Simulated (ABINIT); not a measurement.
# A GW chain in ABINIT: Mg2Ge (Fm-3m), part 3 of 3

How does a plane-wave GW calculation on Mg2Ge (Fm-3m) run from the first input to the gap?

ABINIT 10.8.3; PBE and many-body steps on it, plane waves. Known limits of the many-body steps: not at the basis limit; mesh may overstate the screening; no spin-orbit coupling; coarse k mesh.

So far. Step 4 (Empty states on the mesh, 4×4×4 mesh, 156 bands): On this mesh the gap is 0.135 eV. Step 5 (Screening, 4×4×4 mesh, 142 bands, screening to 130.6 eV): Local fields lower ε∞ by 11 %.

The database entry behind the starting cell differs from later determinations by our own check (0.1 to 0.3 % short, probably kX units), so it need not match the best structure at ambient conditions.

## (6) Self-energy, 4×4×4 mesh, 142 bands, screening to 130.6 eV

The self-energy is evaluated for the states that the input lists, and the levels follow from it, in one-shot runs by the linearised quasiparticle equation.

This step: G0W0 on PBE, plane waves, norm-conserving pseudopotentials.

Contents of run.abi:

```
acell 3*1.0 Angstrom
rprim 
  -0.000000000000 3.189000000000 3.189000000000
  3.189000000000 -0.000000000000 3.189000000000
  3.189000000000 3.189000000000 -0.000000000000
ntypat 2
znucl 12 32
natom 3
typat 1 1 2
xred 
  0.250000000000 0.250000000000 0.250000000000
  0.750000000000 0.750000000000 0.750000000000
  0.000000000000 0.000000000000 0.000000000000
pp_dirpath "pseudos"
pseudos "Mg.upf, Ge.upf"
ecut 56
ngkpt 4 4 4
nshiftk 1
shiftk 0 0 0
kptopt 1
chksymbreak 0
istwfk *1
occopt 1
irdwfk 1
optdriver 4
nband 142
gwcalctyp 0
ecutsigx 56
symsigma 1
nkptgw 2
kptgw 
  0.0000000000 0.0000000000 0.0000000000
  0.5000000000 0.5000000000 0.0000000000
bdgw 
  19 25
  20 23
ecuteps 4.8
irdscr 1
ppmodel 1
indata_prefix "in"
outdata_prefix "out"
tmpdata_prefix "tmp"
```

The run is started by

```console
> OMP_NUM_THREADS=1 mpirun -n 4 abinit run.abi > log
```

Numbers of over 12 decimals in the logs are rounded to 6 here.

What it wrote:

```text
.Version 10.8.3 of ABINIT. v10.8.2 released Aug 2026.

 Symmetries : space group Fm -3 m (#225); Bravais cF (face-center cubic)
[... echo of the input left out ...]
== DATASET  1 ==================================================================
-   mpi_nproc: 4, omp_nthreads: 1 (-1 if OMP is not activated)

--- !DatasetInfo
iteration_state: {dtset: 1, }
dimensions: {natom: 3, nkpt: 8, mband: 142, nsppol: 1, nspinor: 1, nspden: 1, mpw: 8801, }
cutoff_energies: {ecut:  56.0, pawecutdg:  -1.0, }
electrons: {nelect:   4.20000000E+01, charge:   0.00000000E+00, occopt:   1.00000000E+00, tsmear:   1.00000000E-02, }

 SIGMA: Calculation of the GW corrections

 Based on a program developped by R.W. Godby, V. Olevano, G. Onida, and L. Reining.
 Incorporated in ABINIT by V. Olevano, G.-M. Rignanese, and M. Torrent.
.Using double precision arithmetic ; gwpc =  8

[... cell and pseudopotentials left out ...]
--------------------------------------------------------------------------------

 ==== K-mesh for the wavefunctions ====
 Number of points in the irreducible wedge :     8
[... list of points left out ...]
 Together with 48 symmetry operations and time-reversal symmetry
 yields    64 points in the full Brillouin Zone.

 ==== Q-mesh for screening function ====
 Number of points in the irreducible wedge :     8
[... list of points left out ...]
 Together with 48 symmetry operations and time-reversal symmetry
 yields    64 points in the full Brillouin Zone.

 vcoul_init : cutoff-mode = AUXILIARY_FUNCTION
 q-points for optical limit:   1
     1)      0.000010    0.000020    0.000030
 setmesh: FFT mesh size selected  =    60x   60x   60
          total number of points  =       216000

 Number of electrons calculated from density =   42.0000; Expected =   42.0000
 average of density, n =  0.095953
 r_s =    1.3550
 omega_plasma =   29.8803 [eV]

 === KS Band Gaps ===
  >>>> For spin  1
   Minimum direct gap =   1.0453 [eV], located at k-point      :   0.0000  0.0000  0.0000
   Fundamental gap    =   0.1347 [eV], Top of valence bands at :   0.0000  0.0000  0.0000
                                       Bottom of conduction at :   0.5000  0.5000  0.0000
 SIGMA fundamental parameters:
 PLASMON POLE MODEL  1
 number of plane-waves for SigmaX                 8801
 number of plane-waves for SigmaC and W            229
 number of plane-waves for wavefunctions          8801
 number of bands                                   142
 number of independent spin polarizations            1
 number of spinorial components                      1
 number of k-points in IBZ                           8
 number of q-points in IBZ                           8
 number of symmetry operations                      48
 number of k-points in BZ                           64
 number of q-points in BZ                           64
 number of frequencies for dSigma/dE                 9
 frequency step for dSigma/dE [eV]                0.25
 number of omega for Sigma on real axis              0
 max omega for Sigma on real axis  [eV]           0.00
 zcut for avoiding poles [eV]                     0.10

 EPSILON^-1 parameters (SCR file):
 dimension of the eps^-1 matrix on file            229
 dimension of the eps^-1 matrix used               229
 number of plane-waves for wavefunctions          8801
 number of bands                                   142
 number of q-points in IBZ                           8
 number of frequencies                               2
 number of real frequencies                          1
 number of imag frequencies                          1

 matrix elements of self-energy operator (all in [eV])

 Perturbative Calculation

--- !SelfEnergy_ee
iteration_state: {dtset: 1, }
kpoint     : [   0.000,    0.000,    0.000, ]
spin       : 1
KS_gap     :    1.045
QP_gap     :    1.607
Delta_QP_KS:    0.561
data: !SigmaeeData |
     Band     E0 <VxcDFT>   SigX SigC(E0)      Z dSigC/dE  Sig(E)    E-E0       E
       19   4.964 -11.379 -12.605   0.651   0.777  -0.288 -11.825  -0.446   4.518
       20   4.964 -11.379 -12.605   0.651   0.777  -0.288 -11.825  -0.446   4.518
       21   4.964 -11.379 -12.605   0.651   0.777  -0.288 -11.825  -0.446   4.518
       22   6.009 -11.247  -7.331  -3.769   0.783  -0.277 -11.132   0.115   6.125
       23   7.774  -9.833  -5.688  -4.049   0.777  -0.288  -9.758   0.075   7.849
       24   7.774  -9.833  -5.688  -4.049   0.777  -0.288  -9.758   0.075   7.849
       25   7.774  -9.833  -5.688  -4.049   0.777  -0.288  -9.758   0.075   7.849

--- !SelfEnergy_ee
iteration_state: {dtset: 1, }
kpoint     : [   0.500,    0.500,    0.000, ]
spin       : 1
KS_gap     :    2.156
QP_gap     :    2.560
Delta_QP_KS:    0.404
data: !SigmaeeData |
     Band     E0 <VxcDFT>   SigX SigC(E0)      Z dSigC/dE  Sig(E)    E-E0       E
       20   2.942 -10.548 -12.606   1.352   0.764  -0.309 -11.087  -0.539   2.403
       21   2.942 -10.548 -12.606   1.352   0.764  -0.309 -11.087  -0.539   2.403
       22   5.099  -8.133  -4.808  -3.497   0.789  -0.267  -8.269  -0.136   4.963
       23   5.507  -9.743  -6.202  -3.586   0.783  -0.277  -9.778  -0.035   5.472

== END DATASET(S) ==============================================================
================================================================================

 -outvars: echo values of variables after computation  --------
           etotal      0.0000000000E+00
            nband         142
             nkpt           8
          spgroup         225
 [... the other variables as echoed above ...]

 Calculation completed.
```

Elapsed: 15 s, on 4 MPI ranks of Intel Xeon 6975P-C (Granite Rapids), shared host; peak memory 2 GiB.

Numbers from this step:

```
G0W0 gap on the points computed              : 0.4450 eV
starting gap on the mesh                     : 0.1350 eV
k of the valence top                         : 0, 0, 0
k of the conduction bottom                   : 0.5, 0.5, 0
Z at the valence top                         : 0.777
Z at the conduction bottom                   : 0.789
least direct G0W0 gap on the computed points : 1.607 eV
```

The gap on the mesh goes from 0.13 eV to 0.45 eV, a correction of +0.31 eV.

Limits: finite bands, cutoff and mesh; no spin-orbit coupling; coarse k mesh. v1 is the top filled band, c1 the lowest empty one. Levels before and after the correction, in eV, zero at the valence-band top of each column:

```csv
,conduction bottom,valence top
Kohn-Sham,0.13,0.00
G0W0,0.45,0.00
```

```csv
,level,energy (eV)
Kohn-Sham,Γ v3-v1,0.000
Kohn-Sham,Γ c1,1.045
Kohn-Sham,Γ c2-c4,2.811
Kohn-Sham,(0.5 0.5 0) v2-v1,-2.022
Kohn-Sham,(0.5 0.5 0) c1,0.135
Kohn-Sham,(0.5 0.5 0) c2,0.543
G0W0,Γ v3-v1,0.000
G0W0,Γ c1,1.607
G0W0,Γ c2-c4,3.331
G0W0,(0.5 0.5 0) v2-v1,-2.115
G0W0,(0.5 0.5 0) c1,0.445
G0W0,(0.5 0.5 0) c2,0.954
```

## (7) Where the time went

Times are wall times on 4 MPI ranks of Intel Xeon 6975P-C (Granite Rapids), shared host, good to a factor of about two.

```csv
step,time,share,memory (GiB)
ground state,28 s,10 %,0.52
bands along the symmetry lines,38 s,13 %,0.54
empty states on the mesh,87 s,30 %,0.58
screening,2.1 min,43 %,2.4
self-energy,15 s,5 %,2.0
```

## (8) What came out

| Property | Result |
| --- | --- |
| PBE gap | 0.13 eV, indirect |
| G0W0 gap on the mesh | 0.45 eV |
| GW settings | 4×4×4 mesh, 142 bands, screening to 130.6 eV, Godby-Needs plasmon pole |
| known limits | not at the basis limit; mesh may overstate the screening; no spin-orbit coupling; coarse k mesh |

**Reading.** G0W0 moves the gap on the mesh from 0.13 eV to 0.45 eV (+0.31 eV), with Z of 0.78 and 0.79 at the edges. Local fields lower the RPA ε∞ on this mesh from 41.96 to 37.37. Only 2 of the mesh's irreducible points were corrected, so a valley elsewhere could overtake. Bands and cutoff are finite, so the gap is not at the basis limit. The miss can reach some tenths of an eV and take either sign; the mesh is an error of its own. In the G0W0 run levels were corrected at 2 k points alone, so a gap called «on the mesh» is the least over those, and an edge elsewhere would be missed. The 4×4×4 mesh is coarse for this cell, which bears on the long-range parts of exchange and screening. The RPA ε∞ on this mesh reaches over 25; with a narrow direct gap a coarse mesh can overstate it, and the correction is then too small. The many-body steps are scalar-relativistic: spin-orbit coupling is not in them.

[Paths, hosts, dates, memory and timing lines, banners, echoed tables and standing remarks are left out of the program output.]

[Logs are printed without paths, hosts, clocks, repeated set-up lines and the standing remarks that a program may print on its own settings, such as how far it seeks lower states.]

[Runs of the session that timed out or met a known fault of the program may be left out.]

[Hosts, paths, dates, database ids (printed as entryN), source tags and the programs' standing remarks are cut or masked in the printed files.]

[G0W0 gaps are taken among the corrected bands and points alone; a level outside them can change the order at an edge.]

[Where the unnamed code stands beside ABINIT at settings called matched, ABINIT's density can come from a denser mesh and the files from another edition; pairs whose starting gaps differed by over 0.03 eV were left out, so agreement reads better than it is.]
